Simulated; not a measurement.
# The ZnS/CdS superlattice along [001]: levels across the interface, part 2 of 4

Wanted: how the levels line up in the ZnS/CdS superlattice along [001]. Spin–orbit coupling is left out of the bands throughout.

DFT, LDA, plane-wave PAW, scalar-relativistic; PAW set soft_1.

So far: Starting point; Relaxation.

## (3) Bands by layer

The main run: states along the in-plane path, weighed by the side they lie on, with the projected DOS and the planar potential.

File input.yaml:

```yaml
crystal:
  lattice:
    - [4.0487166524, 0.0, 0.0]
    - [0.0, 4.0487166524, 0.0]
    - [0.0, 0.0, 21.0610919189]
  atoms:
    - { symbol: Zn, position: [0.0, 0.0, -0.0014335681] }
    - { symbol: S, position: [0.5, 0.0, 0.054733446] }
    - { symbol: Zn, position: [0.5, 0.5, 0.1108268099] }
    - { symbol: S, position: [0.0, 0.5, 0.1670200132] }
    - { symbol: Zn, position: [0.0, 0.0, 0.2231712251] }
    - { symbol: S, position: [0.5, 0.0, 0.2793199637] }
    - { symbol: Zn, position: [0.5, 0.5, 0.3354929748] }
    - { symbol: S, position: [0.0, 0.5, 0.3912448822] }
    - { symbol: Cd, position: [0.0, 0.0, 0.4603631561] }
    - { symbol: S, position: [0.5, 0.0, 0.5292587614] }
    - { symbol: Cd, position: [0.5, 0.5, 0.5981347563] }
    - { symbol: S, position: [0.0, 0.5, 0.6670426027] }
    - { symbol: Cd, position: [0.0, 0.0, 0.7359073773] }
    - { symbol: S, position: [0.5, 0.0, 0.8048271811] }
    - { symbol: Cd, position: [0.5, 0.5, 0.8736926297] }
    - { symbol: S, position: [0.0, 0.5, 0.9428290564] }
kpoints:
  mp_grid: { grid: [6, 6, 2] }
scf:
  occupations: { method: fermi_dirac, width: 0.02 }
  n_extra_bands: 18
hamiltonian:
  xc: lda
  pseudopotentials: { kind: paw, paw: { folder: soft_1 }, xc_functional: pbe }
output:
  forces: true
  stress: true
  write_potential: true
  volumetric_format: []
  dos:
    projected: true
    de: 0.05
    e_range: [-30, 12]
    nscf_kmesh: { grid: [10, 10, 2] }
    method: { smearing: { sigma: 0.1, scheme: gaussian } }
  eigenstates:
    kpoints:
      - [0.5, 0.5, 0.0]
      - [0.46428571, 0.46428571, 0.0]
      - [0.42857143, 0.42857143, 0.0]
      - [0.39285714, 0.39285714, 0.0]
      - [0.35714286, 0.35714286, 0.0]
      - [0.32142857, 0.32142857, 0.0]
      # [... 26 more points ...]
      - [0.5, 0.4, 0.0]
      - [0.5, 0.45, 0.0]
    e_range: [-8.0, 6.0]
    unfold:
      supercell_matrix: [[1, 0, 0], [0, 1, 0], [0, 0, 1]]
      layers: { axis: 3, edges: [0.11215, 0.28953, 0.60191, 0.78953] }
```

Launch:

```
$ dft run input.yaml --threads 4 --pin off --max-ram 11264MiB --backend cpu --events-out ev --progress --plain --runs-dir out
```

Numbers of over 12 decimals in the logs are rounded to 6 here.

Log:

```text
[...]
Crystal: 16 atoms, lattice volume = 345.236 Å³
Basis set: ecut = 420 eV, 6775 PW (Γ)
Bands: 106, of which v1, the nominal top of the filled ones, is band 88 counted from 1 (87 counted from 0)
Symmetry: 4 space group operations
[...]
k-points: 32 of 72
[...]
SCF iter   1: F=—  HF=-52424.848356 eV  |F-HF|=—  |Δ(HF+E_count)|=         —  Δρ=2.88e-2  dr2=2.70e0  ethr=3.10e-3  ⟨swp⟩=6.8  Hψ=14517  notcnv=0  defer=107
[...]
SCF iter  10: F=-52424.058506 eV  HF=-52424.058506 eV  |F-HF|=3.10e-8  |Δ(HF+E_count)|=   1.46e-7  Δρ=5.40e-6  dr2=7.55e-8  ethr=5.68e-11  ⟨swp⟩=18.0  Hψ=30895  notcnv=0
SCF 1 converged in 10 iterations: F = -52424.058506 eV  dr2 = 7.55e-8
[...]
NSCF: frozen V_eff on 72 k-points
[...]
SCF converged after 10 iterations
Free energy (F): -52424.058506 eV
[...]
Internal energy: -52424.058506 eV  (E = F + TS)
E sigma→0 (E₀):  -52424.058506 eV
Fermi energy:    7.244726 eV
[...]
--- Forces (eV/Å), atoms counted from 1 ---
  atom   1  Zn     0.00000000     0.00000000     0.00170988
  atom   2  S     -0.00000000     0.00000000    -0.00259419
  atom   3  Zn     0.00000000     0.00000000     0.00308837
  atom   4  S     -0.00000000     0.00000000    -0.00217328
  atom   5  Zn     0.00000000     0.00000000     0.00313550
  atom   6  S      0.00000000     0.00000000     0.00047031
  atom   7  Zn    -0.00000000     0.00000000    -0.00291608
  atom   8  S      0.00000000     0.00000000     0.00187072
  atom   9  Cd    -0.00000000     0.00000000    -0.00083395
  atom  10  S     -0.00000000     0.00000000    -0.00110833
  atom  11  Cd     0.00000000     0.00000000     0.00270507
  atom  12  S     -0.00000000     0.00000000    -0.00291282
  atom  13  Cd     0.00000000     0.00000000     0.00328603
  atom  14  S     -0.00000000     0.00000000    -0.00381959
  atom  15  Cd     0.00000000     0.00000000     0.00324705
  atom  16  S     -0.00000000     0.00000000    -0.00316858
  max |Σ_I F_I| component: 1.39e-5 eV/Å
--- Stress (GPa, compression-positive) ---
       -2.737951       0.000000      -0.000000
        0.000000      -2.724312       0.000000
       -0.000000       0.000000      -0.009169
  P = ⅓ Tr σ = -1.8238 GPa (-18.238 kbar)
--- Band table (eV; the first three rows and the last of 32) ---
  k-point 0: bands = [... 84 lower, 6.1084, 6.5139, 6.5144, 6.6480, 7.8413, 9.1345, 9.1762, 9.2968, ... 14 higher]
  k-point 1: bands = [... 84 lower, 6.2868, 6.2871, 6.4695, 6.4700, 8.1879, 8.5190, 9.2856, 9.3805, ... 14 higher]
  k-point 2: bands = [... 84 lower, 6.2009, 6.3114, 6.4205, 6.4357, 8.7624, 9.3083, 9.5476, 9.6209, ... 14 higher]
  k-point 31: bands = [... 84 lower, 4.4411, 4.4411, 4.7234, 4.7234, 10.0771, 10.0917, 10.2520, 10.2798, ... 14 higher]
```

The job ended after 2.4 min (4 threads of AMD EPYC 7B13 (Zen 3), shared host; peak memory 2 GiB; 9.4 min of CPU time).

The column dr2 measures how far the density is from self-consistency, as an energy; F and HF (Harris–Foulkes) agree once it is small.

This step gave:

```
gap on the k-mesh                              : 1.193 eV
zero of energy                                 : valence-band maximum
share of occupied states in no projected shell : 0.0112 of the occupied states in the window
```

A(k,E), total over k along the path and E. Zero: valence-band maximum.

Values in eV⁻¹, 12 rows by 16 columns, each cell a mean:
```
 4.0  4.3  4.4  5.5  3.9  2.8  2.6  2.7  3.9  4.1  3.9  4.6  5.6  4.8  4.8  4.0
 6.0  5.8  6.5  6.0  5.6  4.1  3.4  3.6  2.9  1.5  1.5  1.8  3.5  5.9  5.4  6.0
 2.7  2.5  1.7  2.1  3.4  4.4  4.0  4.3  4.3  4.3  4.0  3.9  3.8  2.3  2.7  2.7
 0.4  0.4  0.3  0.4  1.0  2.3  3.0  2.7  2.1  1.7  1.7  1.5  0.5  0.3  0.4  0.4
 0.2  0.2  0.2  0.3  0.4  0.8  1.3  1.0  0.5  0.4  0.4  0.4  0.3  0.2  0.2  0.2
 0.3  0.3  0.4  0.9  2.0  3.1  3.6  3.4  2.8  1.8  1.1  1.0  0.7  0.4  0.3  0.3
 1.0  1.7  4.3  5.6  5.4  5.7  6.5  6.2  6.0  7.1  7.9  8.1  6.3  3.9  1.6  1.0
 9.4  8.5  6.0  5.2  6.1  6.1  5.8  5.8  5.7  4.6  4.3  4.4  6.3  7.7  8.8  9.4
 3.8  4.1  4.9  5.1  4.4  4.0  3.6  3.8  3.4  3.1  1.9  1.4  1.5  2.6  3.8  3.8
 4.4  5.0  4.8  4.0  3.0  2.2  1.7  2.1  3.1  3.9  4.3  4.5  4.8  5.3  5.1  4.4
 7.7  6.6  5.4  4.6  4.2  3.9  3.9  3.9  4.2  4.8  5.6  5.8  5.8  5.8  6.7  7.7
13.8 13.9 13.4 13.1 12.9 12.9 12.8 12.9 12.9 12.9 13.4 13.9 13.9 14.0 14.0 13.8
```
Columns: k along the path (Å⁻¹) from 0 to 2.65; rows upwards: E (eV) from -7.10 to 6.17.

A(k,E), ZnS middle over k along the path and E. Zero: valence-band maximum.

Values in eV⁻¹, 12 rows by 16 columns, each cell a mean:
```
1.10 1.09 1.00 1.24 0.71 0.45 0.42 0.43 0.66 0.76 0.71 0.87 1.16 1.11 1.24 1.11
0.93 0.92 1.16 1.39 1.18 0.75 0.64 0.65 0.57 0.22 0.22 0.31 0.69 1.13 0.85 0.93
0.35 0.31 0.19 0.22 0.83 1.06 0.74 0.92 1.03 0.96 0.75 0.71 0.64 0.24 0.33 0.35
0.07 0.06 0.05 0.06 0.12 0.47 0.85 0.66 0.33 0.26 0.35 0.31 0.09 0.05 0.06 0.07
0.04 0.04 0.05 0.06 0.08 0.13 0.20 0.16 0.09 0.08 0.08 0.07 0.06 0.05 0.04 0.04
0.06 0.07 0.09 0.19 0.45 0.55 0.56 0.56 0.51 0.31 0.20 0.18 0.13 0.09 0.07 0.06
0.21 0.37 0.90 1.07 0.94 1.05 1.22 1.13 1.06 1.25 1.44 1.45 1.06 0.82 0.35 0.21
1.67 1.53 0.98 0.82 1.05 1.13 1.14 1.14 1.21 1.09 1.01 1.04 1.39 1.30 1.53 1.67
0.88 0.86 0.97 1.17 1.11 1.10 1.06 1.04 0.76 0.60 0.36 0.28 0.31 0.62 0.86 0.88
0.60 0.90 1.08 0.96 0.75 0.50 0.35 0.46 0.76 0.87 0.82 0.85 0.92 1.03 0.88 0.59
2.70 2.30 1.88 1.61 1.48 1.41 1.38 1.40 1.47 1.68 1.94 1.94 1.98 2.04 2.34 2.70
4.08 4.16 4.27 4.34 4.38 4.40 4.41 4.41 4.38 4.37 4.42 4.45 4.39 4.28 4.16 4.08
```
Columns: k along the path (Å⁻¹) from 0 to 2.65; rows upwards: E (eV) from -7.10 to 6.17.

A(k,E), CdS middle over k along the path and E. Zero: valence-band maximum.

Ten even steps from '_' (0.04 eV⁻¹) to '@' (2.03 eV⁻¹), each cell a mean:
```
..........::::::--::..::::::::::::----========++++****==::::..........
::::--------==++**++==::::::::::::::====--::..____..::==========--::::
======++++++++==========--::::::--==::..____________..::--============
******++**++==--::::--==----==----::::::::::::::..::::--++##**++******
::------::::::::::....::----------::::::::::::----------::..::------::
....____________..::....::::::::::....::------::::::..____________....
____________________................::..______________________________
________________________....__......__________________________________
__________________________......______________________________________
__________________________......______________________________________
__________________..::--==++++++====----::........____________________
__________..::--++++++++============++++**##########==::..____________
__....::==****++====--==++******++++++++++++++++++**%%@@##++--::....__
##%%@@%%##++==--==****##**++++++++++====--::----::----==##%%%%@@@@%%##
@@@@##**++++++**++==--::::::::::::::----::::............::--++**##@@@@
....::::::------::::::::..........::::::--::....__________............
::::--====------::::................::::::::::::::::--------------::::
****++====----::::::................::::--========++++++++++++++******
__________________________________________....::............__________
______________________________________________________________________
............____________________________________________..............
%%%%%%%%****====--::--::::::::::::----------==++++******######%%%%%%%%
```
Columns: k along the path (Å⁻¹) from 0 to 2.65; rows upwards: E (eV) from -7.10 to 6.17.

Peaks of A(k,E) at the labelled points: for each region the eleven nearest the zero at most, each over 6 % of that point's highest, less those above the energy where the solved bands run out; weight and spread sum the levels within three half widths or 0.3 eV, so near peaks share levels. Peaks of the spectral function, the first 40 of 87 rows:

```
point   weight on  E (eV)  A (1/eV)  weight near the peak  rms spread of levels (eV)
    M       total    -6.2     21.01                    21                      0.248
    M       total   -5.12     7.947                     4                      0.028
    M       total   -4.28     7.398                     4                      0.007
    M       total   -2.38     14.67                    16                      0.283
    M       total    3.26     3.768                     2                      0.001
    M       total    4.22      9.98                     8                      0.263
    M       total    4.84     5.581                     5                      0.294
    M       total     5.9     5.255                     4                      0.118
    M  ZnS middle   -6.22     7.436                 7.382                      0.238
    M  ZnS middle    -5.1     2.904                 1.577                      0.023
    M  ZnS middle   -2.66     2.172                 2.432                      0.264
    M  ZnS middle   -1.96     1.765                 1.789                      0.226
    M  ZnS middle    3.26     0.472                 0.237                      0.001
    M  ZnS middle    4.24     1.451                  0.99                      0.197
    M  ZnS middle    5.08     1.223                 0.724                      0.104
    M  ZnS middle    5.96     1.562                 1.228                       0.12
    M  CdS middle   -6.84     2.439                 2.535                      0.267
    M  CdS middle   -4.28     2.159                 1.317                      0.006
    M  CdS middle   -2.36     3.431                 2.696                       0.16
    M  CdS middle    3.26     0.903                 0.496                      0.001
    M  CdS middle    4.22     2.152                 1.812                      0.273
    M  CdS middle    4.82      1.17                   1.2                       0.33
    M  CdS middle     5.8     0.522                 0.343                      0.117
    Γ       total    -4.2     2.465                     2                      0.299
    Γ       total   -3.58     4.035                     2                      0.027
    Γ       total   -2.42     7.772                     8                      0.296
    Γ       total   -2.02     5.793                     8                      0.386
    Γ       total   -1.38     8.118                     6                      0.143
    Γ       total   -0.58     7.667                     9                      0.394
    Γ       total   -0.12     5.863                     7                      0.254
    Γ       total     1.2     2.135                     1                          0
    Γ       total    2.58     5.601                     5                      0.242
    Γ       total    3.22     4.587                     5                      0.323
    Γ       total     4.1     6.079                     6                       0.28
    Γ  ZnS middle   -6.56     6.627                 6.944                      0.216
    Γ  ZnS middle   -6.18     5.787                  7.36                       0.24
    Γ  ZnS middle   -3.56     0.945                 0.443                      0.023
    Γ  ZnS middle   -2.82     1.975                 1.727                        0.2
    Γ  ZnS middle   -2.48     1.637                 1.963                      0.285
    Γ  ZnS middle   -1.42     1.419                 1.292                      0.291
```

The DOS has structure finer than the step of the table below, so its rows give means over 1 eV, whole bins alone (the curve runs from -14.9 to 5.87 eV). Peaks (eV: height): total -7.8: 61.9, -7.4: 65.3, -6.5: 60.0, -6.2: 65.2; S 3p -4.7: 5.64, -4.3: 8.66, -1.7: 13.6, -1.1: 13.1; Zn 3d -6.5: 54.1, -6.2: 62.6; Cd 4d -7.8: 57.0, -7.4: 63.5; S 3s -12.1: 30.8.

* holds the states left over by the projection beside any projected weight of its own, shared among the starred shells. Table of DOS by E, zero at the valence-band maximum; means over each step; 7 of 9 lines; values in states/eV/cell:

| E (eV) | total | S 3p | Zn 3d | Cd 4d | S 3s | Cd 5s | Zn 4s |
| --- | --- | --- | --- | --- | --- | --- | --- |
| -14 | 0 | 0 | 0 | 0 | 0 | 0 | 7.0e-6 |
| -13 | 2.61 | 0.0186 | 0.0369 | 0.0268 | 1.87 | 0.178 | 0.462 |
| -12 | 13.4 | 0.0419 | 0.350 | 0.676 | 11.3 | 0.582 | 0.422 |
| -11 | 0 | 0 | 0 | 0 | 0 | 0 | 0 |
| -10 | 0 | 0 | 0 | 0 | 0 | 0 | 0 |
| -9 | 0 | 0 | 0 | 0 | 0 | 0 | 0 |
| -8 | 24.3 | 1.38 | 0.0982 | 22.6 | 0.0456 | 0.0955 | 0.0265 |
| -7 | 24.7 | 1.06 | 8.15 | 14.7 | 0.392 | 0.132 | 0.138 |
| -6 | 31.1 | 1.05 | 29.2 | 0.259 | 0.257 | 0.0454 | 0.225 |
| -5 | 4.95 | 3.01 | 0.513 | 0.0621 | 0.152 | 0.234 | 0.921 |
| -4 | 7.60 | 4.59 | 0.443 | 0.270 | 0.382 | 1.35 | 0.455 |
| -3 | 7.78 | 6.15 | 0.360 | 0.248 | 0.262 | 0.283 | 0.175 |
| -2 | 13.9 | 12.0 | 0.409 | 0.459 | 0.161 | 0.170 | 0.118 |
| -1 | 12.1 | 10.7 | 0.329 | 0.476 | 0.0635 | 0.0584 | 0.0428 |
| 0 | 1.69 | 1.52 | 0.0521 | 0.0732 | 0.00542 | 0.00328 | 0.00363 |
| 1 | 0.0157 | 0.00159 | 0 | 0 | 0.00473 | 0.00690 | 0.00221 |
| 2 | 0.379 | 0.0849 | 5.9e-4 | 0.00148 | 0.0795 | 0.154 | 0.0431 |
| 3 | 4.47 | 0.828 | 0.00722 | 0.00569 | 0.394 | 0.966 | 0.920 |
| 4 | 9.98 | 1.74 | 0.0132 | 0.0165 | 0.401 | 1.88 | 1.47 |
| 5 | 8.11 | 1.27 | 0.00920 | 0.0120 | 0.0859 | 0.939 | 0.920 |

Sums over each group's atoms; a table of it gives point samples, which can step over narrow peaks. Table of DOS of the group by E, zero at the valence-band maximum; 7 of 14 lines; values in states/eV:

```csv
E (eV),other atoms: S 3p,other atoms: Zn 3d,other atoms: Cd 4d,other atoms: S 3s,ZnS middle: Zn 3d,CdS middle: Cd 4d,ZnS middle: S 3p
-14,0,0,0,0,0,0,0
-13,0.00900,0.0126,0.00664,0.973,0.00554,2.5e-4,0.00403
-12,0.0335,0.462,0.832,12.9,0.147,0.290,0.00987
-11,0,0,0,0,0,0,0
-10,0,0,0,0,0,0,0
-9,0,0,0,0,0,0,0
-8,1.03,0.0323,12.7,0.0123,9.0e-4,4.89,4.7e-5
-7,0.217,0.223,5.26,0.457,0.0278,2.55,0.00446
-6,0.383,24.8,0.290,0.397,8.62,0.0174,0.0860
-5,2.79,0.504,0.0717,0.122,0.186,0.00597,0.917
-4,3.24,0.336,0.226,0.319,0.0993,0.0827,0.354
-3,4.65,0.295,0.160,0.178,0.111,0.0454,1.24
-2,8.99,0.296,0.345,0.122,0.0955,0.119,1.43
-1,8.88,0.261,0.410,0.0538,0.0844,0.136,1.24
0,0.539,0.0198,0.0244,0.00191,0.00705,0.00823,0.102
1,4.2e-4,0,0,0.00319,0,0,0
2,0.0556,4.2e-4,0.00115,0.0541,9.0e-5,4.8e-4,0.00354
3,0.600,0.00477,0.00376,0.309,0.00181,0.00119,0.0868
4,1.29,0.00846,0.0124,0.292,0.00241,0.00435,0.141
5,0.995,0.00719,0.00880,0.0713,0.00230,0.00297,0.158
```

This run's widths, added to any smearing of the DOS itself: Gaussian 0.35 eV, Lorentzian 0.1 eV plus 0.05 an eV of depth. Intensity against binding energy, zero at the valence-band maximum; values in % of the maximum within 13 eV:

| binding energy (eV) | 21.2 eV | 60 eV | 1486.7 eV | 5950 eV |
| --- | --- | --- | --- | --- |
| -1.0 | 1.42 | 0.257 | 0.294 | 0.319 |
| -0.5 | 2.42 | 0.340 | 0.385 | 0.408 |
| 0.0 | 11.7 | 0.928 | 1.01 | 0.942 |
| 0.5 | 49.7 | 3.25 | 3.47 | 3.10 |
| 1.0 | 87.3 | 5.51 | 5.92 | 5.49 |
| 1.5 | 98.7 | 6.08 | 6.63 | 6.44 |
| 2.0 | 92.7 | 5.79 | 6.46 | 6.93 |
| 2.5 | 74.1 | 4.92 | 5.70 | 6.88 |
| 3.0 | 49.7 | 3.77 | 4.60 | 6.37 |
| 3.5 | 28.3 | 3.07 | 4.10 | 7.18 |
| 4.0 | 36.9 | 4.08 | 5.73 | 11.7 |
| 4.5 | 42.0 | 4.68 | 6.61 | 12.9 |
| 5.0 | 28.3 | 4.87 | 6.48 | 9.07 |
| 5.5 | 15.2 | 7.96 | 10.1 | 7.51 |
| 6.0 | 36.6 | 27.4 | 35.8 | 19.2 |
| 6.5 | 52.2 | 38.1 | 47.6 | 27.8 |
| 7.0 | 41.9 | 47.3 | 49.9 | 46.7 |
| 7.5 | 75.0 | 97.2 | 97.4 | 97.3 |
| 8.0 | 48.6 | 59.5 | 59.4 | 59.5 |
| 8.5 | 12.1 | 14.4 | 14.6 | 14.8 |
| 9.0 | 4.84 | 5.59 | 5.86 | 6.29 |
| 9.5 | 2.72 | 3.09 | 3.41 | 4.13 |
| 10.0 | 1.78 | 2.07 | 2.50 | 3.67 |
| 10.5 | 1.28 | 1.63 | 2.30 | 4.34 |
| 11.0 | 0.966 | 1.64 | 2.92 | 7.05 |
| 11.5 | - | 2.65 | 6.07 | 17.5 |
| 12.0 | - | 6.07 | 15.7 | 48.2 |
| 12.5 | - | 5.22 | 14.0 | 44.2 |
| 13.0 | - | 2.22 | 5.87 | 18.5 |
| 13.5 | - | 1.04 | 2.46 | 7.34 |
| 14.0 | - | 0.627 | 1.31 | 3.61 |
| 14.5 | - | 0.447 | 0.851 | 2.18 |

Maxima picked by a test of local sharpness, so broad peaks and shoulders can be missing; peaks within 0.45 eV of a curve's cut are left out. Valence peaks, by row:

```
photon energy (eV)  binding energy (eV)  height (% of the maximum within 13 eV)  main shell  its share (%)
              21.2                7.601                                   77.94       Cd 4d          82.82
              21.2                6.401                                   53.88       Zn 3d          59.14
              21.2                4.301                                   44.97        S 3p          94.21
              21.2                1.651                                     100        S 3p          97.59
                60                 12.2                                   6.729        S 3s          62.03
                60                7.601                                     100       Cd 4d           97.8
                60                6.401                                   38.68       Zn 3d          72.89
              1487                 12.2                                   17.71        S 3s          82.16
              1487                7.601                                     100       Cd 4d          96.79
              1487                6.351                                   49.53       Zn 3d          79.71
              5950                 12.2                                   55.03        S 3s          89.07
              5950                7.601                                     100       Cd 4d           96.6
              5950                4.301                                   14.14       Cd 5s          44.13
```

[end of part 2 of 4]

[Logs are printed without paths, hosts, clocks, repeated set-up lines and the standing remarks that a program may print on its own settings, such as how far it seeks lower states.]

[Hosts, paths, dates, database ids (printed as entryN), source tags and the programs' standing remarks are cut or masked in the printed files.]

[Maps of the electrostatic potential energy from the program leave out the sawtooth potential of an applied field or a dipole correction, so their vacuum need not be flat; work functions include it.]
